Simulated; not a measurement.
# V_N in AlN (F-43m), charge 0, part 2 of 2

One charge state (0) of a vacancy in AlN (F-43m), run in a cell of 64 host atoms with 1 N taken out.

Plane-wave PAW DFT, r2SCAN; relaxation and single points of a defect supercell.

So far: The starting structure; Relaxation, r2SCAN.

### Step 3. Single point on the relaxed structure

Level of this step: plane-wave PAW DFT, r2SCAN; single point of a neutral defect supercell on the structure relaxed with r2SCAN; PAW set soft_1.

Defect states can disperse in a cell of this size, so the energy is taken again at a 2×2×2 shifted mesh, on the relaxed structure. This run also reports how far each state near the gap is spread, and the spin density at the nuclei.

The sampling is now a 2×2×2 shifted mesh.

The input, q0_M1.point/input.yaml:

```yaml
crystal:
  checkpoint: "../q0_M1.relax.run"
  host: checkpoint
basis:
  ecutwfc: 500
  xc_grid: 2
hamiltonian:
  xc: r2scan
  pseudopotentials: { kind: paw, paw: { folder: soft_1 } }
kpoints:
  mp_grid: { grid: [2, 2, 2], shift: [0.5, 0.5, 0.5] }
magnetization:
  spin_polarized: true
  initial_magnetization: 1
  spin_locking: { lock_magnetization: hard }
scf:
  occupations: { method: fermi_dirac, width: 0.01 }
  max_iter: 80
output:
  forces: true
  eigenvalues: true
  charged_corrections:
    epsilon: 4.64
    static_epsilon: 8.51
    defect_position: [0.375, 0.375, 0.375]
  eigenstates: { localisation: true }
  populations: true
  efg: {}
checkpoint:
  read: "../q0_M1.relax.run"
  write: "../q0_M1.point.run"
  compress: false
  write_wavefunctions: false
  write_every: 100000
```

Launch:

```
> dft run input.yaml --threads 4 --pin off --max-ram 7536MiB --backend cpu --events-out ev --progress --plain --runs-dir out
```

Numbers of over 12 decimals in the logs are rounded to 6 here.

The program printed:

```text
[...]
crystal.checkpoint: the structure is that of <dir>, a `relax` run, at its step 6: its result, under r2scan at a charge of 0 e; 63 atoms read, 0 with a starting moment; crystal.structure_sha256 for this input is
[...]
Crystal: 63 atoms, lattice volume = 667.380 Å³
Basis set: ecut = 500 eV, 16879 PW (Γ), exchange–correlation on 128×128×128 points (8 copies of the dense FFT grid, shifted against one another)
Bands: 189, of which v1, the nominal top of the filled ones, is band 126 counted from 1 (125 counted from 0)
Symmetry: 1 space group operations
[...]
k-points: 4 of 8 (time reversal used)
[...]
Stability of the state it starts from, as read at its close in the collinear treatment: not read, because the mixer in use, unlike msr1, does not test its closes by its own steps (another_mixer); its run was given moments
Starting moments: Σ|m| = 1 μB on 63 of 63 sites; this step starts from the density that it was given
[...]
SCF iter  10: F=-29318.933060 eV  HF=-29318.933060 eV  |F-HF|=4.98e-10  |Δ(HF+E_count)|=   7.18e-9  Δρ=3.95e-7 (↑3.95e-7 ↓3.87e-7)  dr2=3.64e-9  dr2_τ=1.98e-11  dr2_m=9.20e-11  M=1.000 μB ∫|m|=1.227 μB  ethr=7.40e-12  ⟨swp⟩=3.0  Hψ=2920  notcnv=0
SCF 1 converged in 10 iterations: F = -29318.933060 eV  dr2 = 3.64e-9
[...]
this state was not tested for a lower state beside it, because the mixer in use, unlike msr1, does not test its closes by its own steps (another_mixer; see scf.mixing.algorithm and scf.lower_state_search)
SCF converged after 10 iterations
Magnetization: 1.0000 μB (126.0000 up, 125.0000 down)
Absolute magnetization: 1.2351 μB (∫|ρ↑−ρ↓|, with the PAW one-centre terms)
[...]
Per-site moments (μB) at R_I (Å): [(0.000102449, 0.780023), (0.000155661, 0.774974), (0.000157519, 0.779964), [... 60 left out ...]
Free energy (F): -29318.933060 eV
[...]
Internal energy: -29318.933060 eV  (E = F + TS)
E sigma→0 (E₀):  -29318.933060 eV
Fermi energy:    10.460000 (↑ 10.467279, ↓ 9.130393) eV
[...]
--- Forces (eV/Å), atoms counted from 1 ---
  atom   1  Al    -0.01954914    -0.01357766     0.01991061
  atom   2  Al    -0.03630148    -0.02165341     0.00720604
  [... 3 atoms left out ...]
  atom   6  N      0.02039450     0.01747825     0.02513889
  [... 4 atoms left out ...]
  atom  11  Al     0.03880438     0.04857754     0.00218166
  [... 1 atom left out ...]
  atom  13  N      0.01854003     0.01479266     0.00442046
  [... 4 atoms left out ...]
  atom  18  Al    -0.01515879    -0.01295551    -0.05284654
  [... 1 atom left out ...]
  atom  20  N     -0.00604382     0.00250536    -0.04033716
  [... 1 atom left out ...]
  atom  22  N      0.00350265    -0.01277586    -0.03756115
  [... 10 atoms left out ...]
  atom  33  Al     0.04735083     0.04033332    -0.00009265
  [... 3 atoms left out ...]
  atom  37  N      0.01812372     0.01971030     0.00566825
  [... 7 atoms left out ...]
  atom  45  N      0.01624421     0.01396350    -0.00429493
  [... 10 atoms left out ...]
  atom  56  Al    -0.03712226    -0.03341426     0.03610282
  [... 7 atoms left out ...]
  max |Σ_I F_I| component: 9.71e-3 eV/Å
--- PAW observables at the nuclei: V_zz in 10²¹ V/m², potentials from the cell's mean, atoms counted from 1 ---
  [... 10 lines on atoms farther from the defect left out ...]
  atom   6  N  V_zz =    +1.168803   η = 0.0279   by run symmetry: allowed
            electrostatic potential = -516.253729 V   contact ρ = 1411.251572 e/Å³   contact ρ_s (e/Å³): all electrons -0.045776, valence -0.049287
  [... 8 lines on atoms farther from the defect left out ...]
  atom  11  Al V_zz =    +2.619496   η = 0.3362   by run symmetry: allowed
[...]
atom  13  N  V_zz =    +1.170775   η = 0.0951   by run symmetry: allowed
[...]
atom  18  Al V_zz =    +2.561441   η = 0.3397   by run symmetry: allowed
[...]
atom  20  N  V_zz =    +0.320337   η = 0.1440   by run symmetry: allowed
[...]
atom  22  N  V_zz =    +0.320841   η = 0.1521   by run symmetry: allowed
[...]
atom  33  Al V_zz =    +2.624327   η = 0.3357   by run symmetry: allowed
[...]
atom  37  N  V_zz =    +1.169729   η = 0.0971   by run symmetry: allowed
[...]
atom  45  N  V_zz =    +1.155680   η = 0.0813   by run symmetry: allowed
[...]
atom  56  Al V_zz =    +2.721265   η = 0.3392   by run symmetry: allowed
[...]
--- Band table (eV; the first three rows and the last of 8) ---
[...]
[... further k-points left out ...]
--- Löwdin populations: 63 sites ---
  site symbol       q [e]    m [muB]
     0     Al      1.8911     0.0009
     1     Al      1.8906     0.0023
  [... 3 atoms left out ...]
     5      N      6.0258    -0.0038
  [... 4 atoms left out ...]
    10     Al      2.1559     0.1452
  [... 1 atom left out ...]
    12      N      6.0252    -0.0038
  [... 4 atoms left out ...]
    17     Al      2.1574     0.1384
  [... 1 atom left out ...]
    19      N      6.0459     0.0295
  [... 1 atom left out ...]
    21      N      6.0459     0.0295
  [... 10 atoms left out ...]
    32     Al      2.1558     0.1453
  [... 3 atoms left out ...]
    36      N      6.0251    -0.0038
  [... 7 atoms left out ...]
    44      N      6.0263    -0.0038
  [... 10 atoms left out ...]
    55     Al      2.1507     0.1526
  [... 7 atoms left out ...]
  spilling = 0.008150 (of n_electrons = 251.000000)
```

Elapsed: 2.1 min, on 4 threads of Arm Neoverse V2, shared host; peak memory 3.6 GiB.

The column dr2 measures how far the density is from self-consistency, as an energy; F and HF (Harris–Foulkes) agree once it is small.

Under r2SCAN at a 2×2×2 shifted mesh the largest force component on this structure is 0.05 eV/Å.

States next to the filling edge at the first k-point, on the run's own zero (eigenstates.tsv). The participation number counts the atoms that a state is spread over, of 63; bands count from 0.

```
spin  band  energy (eV)  occupation  participation  largest share on  share
down   119        6.283        1.00           28.0               N63   0.10
down   120        6.283        1.00           26.4               N63   0.10
down   121        6.354        1.00           36.1               N29   0.04
down   122        6.458        1.00           35.4               N45   0.05
down   123        6.466        1.00           36.3               N47   0.05
down   124        7.199        1.00           12.7              Al18   0.13
down   125       11.054        0.00           18.1              Al56   0.16
down   126       11.164        0.00           30.6              Al33   0.09
down   127       11.186        0.00           31.7              Al18   0.08
down   128       11.587        0.00           52.6              Al56   0.05
down   129       11.651        0.00           29.6              Al33   0.10
  up   120        6.273        1.00           27.3               N63   0.10
  up   121        6.344        1.00           36.1               N29   0.04
  up   122        6.446        1.00           35.4               N45   0.05
  up   123        6.455        1.00           36.2               N47   0.05
  up   124        6.952        1.00           15.1              Al18   0.12
  up   125        9.857        1.00           12.5              Al56   0.14
  up   126       11.069        0.00           31.1              Al56   0.09
  up   127       11.200        0.00           35.8              Al11   0.07
  up   128       11.364        0.00           35.0              Al18   0.09
  up   129       11.587        0.00           46.1              Al18   0.06
  up   130       11.691        0.00           26.3              Al11   0.11
```

Under r2SCAN at the first k-point of a 2×2×2 shifted mesh, the highest filled state is spin up, spread over 13 of 63 atoms, and the lowest empty one, 1.20 eV above it, is spin down, spread over 18 of 63 atoms.

Löwdin populations of the atoms near the centre, and their excess over far atoms of the same element, which can also hold differences between inequivalent host sites (the log counts sites from 0):

```
atom  distance from the centre (Å)  electrons  excess
Al18                          1.87      2.157   0.266
Al33                          1.89      2.156   0.264
Al11                          1.89      2.156   0.264
Al56                          1.89      2.151   0.259
 N45                          3.02      6.026  -0.020
 N37                          3.03      6.025  -0.021
 N13                          3.03      6.025  -0.021
  N6                          3.03      6.026  -0.020
```

The atoms' spheres hold 0.30 of the 1 μB, none over 0.03 μB.

Isotropic hyperfine couplings from the contact spin densities (Fermi contact term with core polarisation, no dipolar part), the largest:

```
atom  isotope  distance from the centre (Å)  contact spin density (e/Å³)  A (MHz)
Al56     27Al                          1.89                        0.938    162.0
Al33     27Al                          1.89                        0.865    149.4
Al11     27Al                          1.89                        0.864    149.3
Al18     27Al                          1.87                        0.798    137.8
  N7      14N                          3.14                        0.310     14.8
  N5      14N                          3.14                        0.310     14.8
 N30      14N                          3.12                        0.306     14.7
 N52      14N                          3.12                        0.307     14.7
 N36      14N                          3.12                        0.292     14.0
 N14      14N                          3.12                        0.292     14.0
```

From the caveats of place-levels on the r2SCAN run of this state at a 2×2×2 shifted mesh, each cut to its opening words:

- charge 0 (1 μB): flagged: stability check not made

### Step 4. Summary of results

```yaml
charge: 0
total_moment: 1.00 μB, locked in the input
energy_gained_in_the_first_finished_relaxation_of_this_state_as_set_up: 1.94 eV, from the randomly displaced start
largest_displacement_from_the_ideal_sites: 0.10 Å
atoms_nearest_to_the_centre: Al 1.87, Al 1.89, Al 1.89, Al 1.89, N 3.02, N 3.03, N 3.03, N 3.03 Å
highest_filled_state_at_the_first_k_point: spin up, spread over 13 of 63 atoms
lowest_empty_state_at_the_first_k_point: 1.20 eV above it, spin down, spread over 18 of 63 atoms
largest_contact_hyperfine_coupling: 162 MHz (27Al, Al56)
```

In words: At charge 0 the cell relaxes by 1.94 eV from its start (a figure that depends in part on that start) in its first finished relaxation; after the last one (r2SCAN) atoms stand up to 0.10 Å from the ideal sites; at the first k-point the highest filled state is spread over 13 of 63 atoms and the lowest empty one lies 1.20 eV above it. place-levels (r2SCAN) holds charge 0 at 1 μB, and puts (+1/0) at 3.59 eV and (0/−1) at 4.22 eV above the valence top, with a gap of 3.93 eV. The energy fell by 1.945 eV from the randomly displaced start; against the sites as typed, Al11 ends farthest off, by 0.10 Å, once the mean shift is taken out. Keep in mind: the images are only 8.7 Å apart; r2SCAN makes the gap too small and tends to spread out bound carriers.

[Logs are printed without paths, hosts, clocks, repeated set-up lines and the standing remarks that a program may print on its own settings, such as how far it seeks lower states.]

[Hosts, paths, dates, database ids (printed as entryN), source tags and the programs' standing remarks are cut or masked in the printed files.]

[A defect's name tells the site on which it was built; relaxed atoms can leave that site.]

[For some hosts the program warned that the k-mesh of the response run may be too coarse for force constants and the static dielectric constant; such warnings are not shown here.]
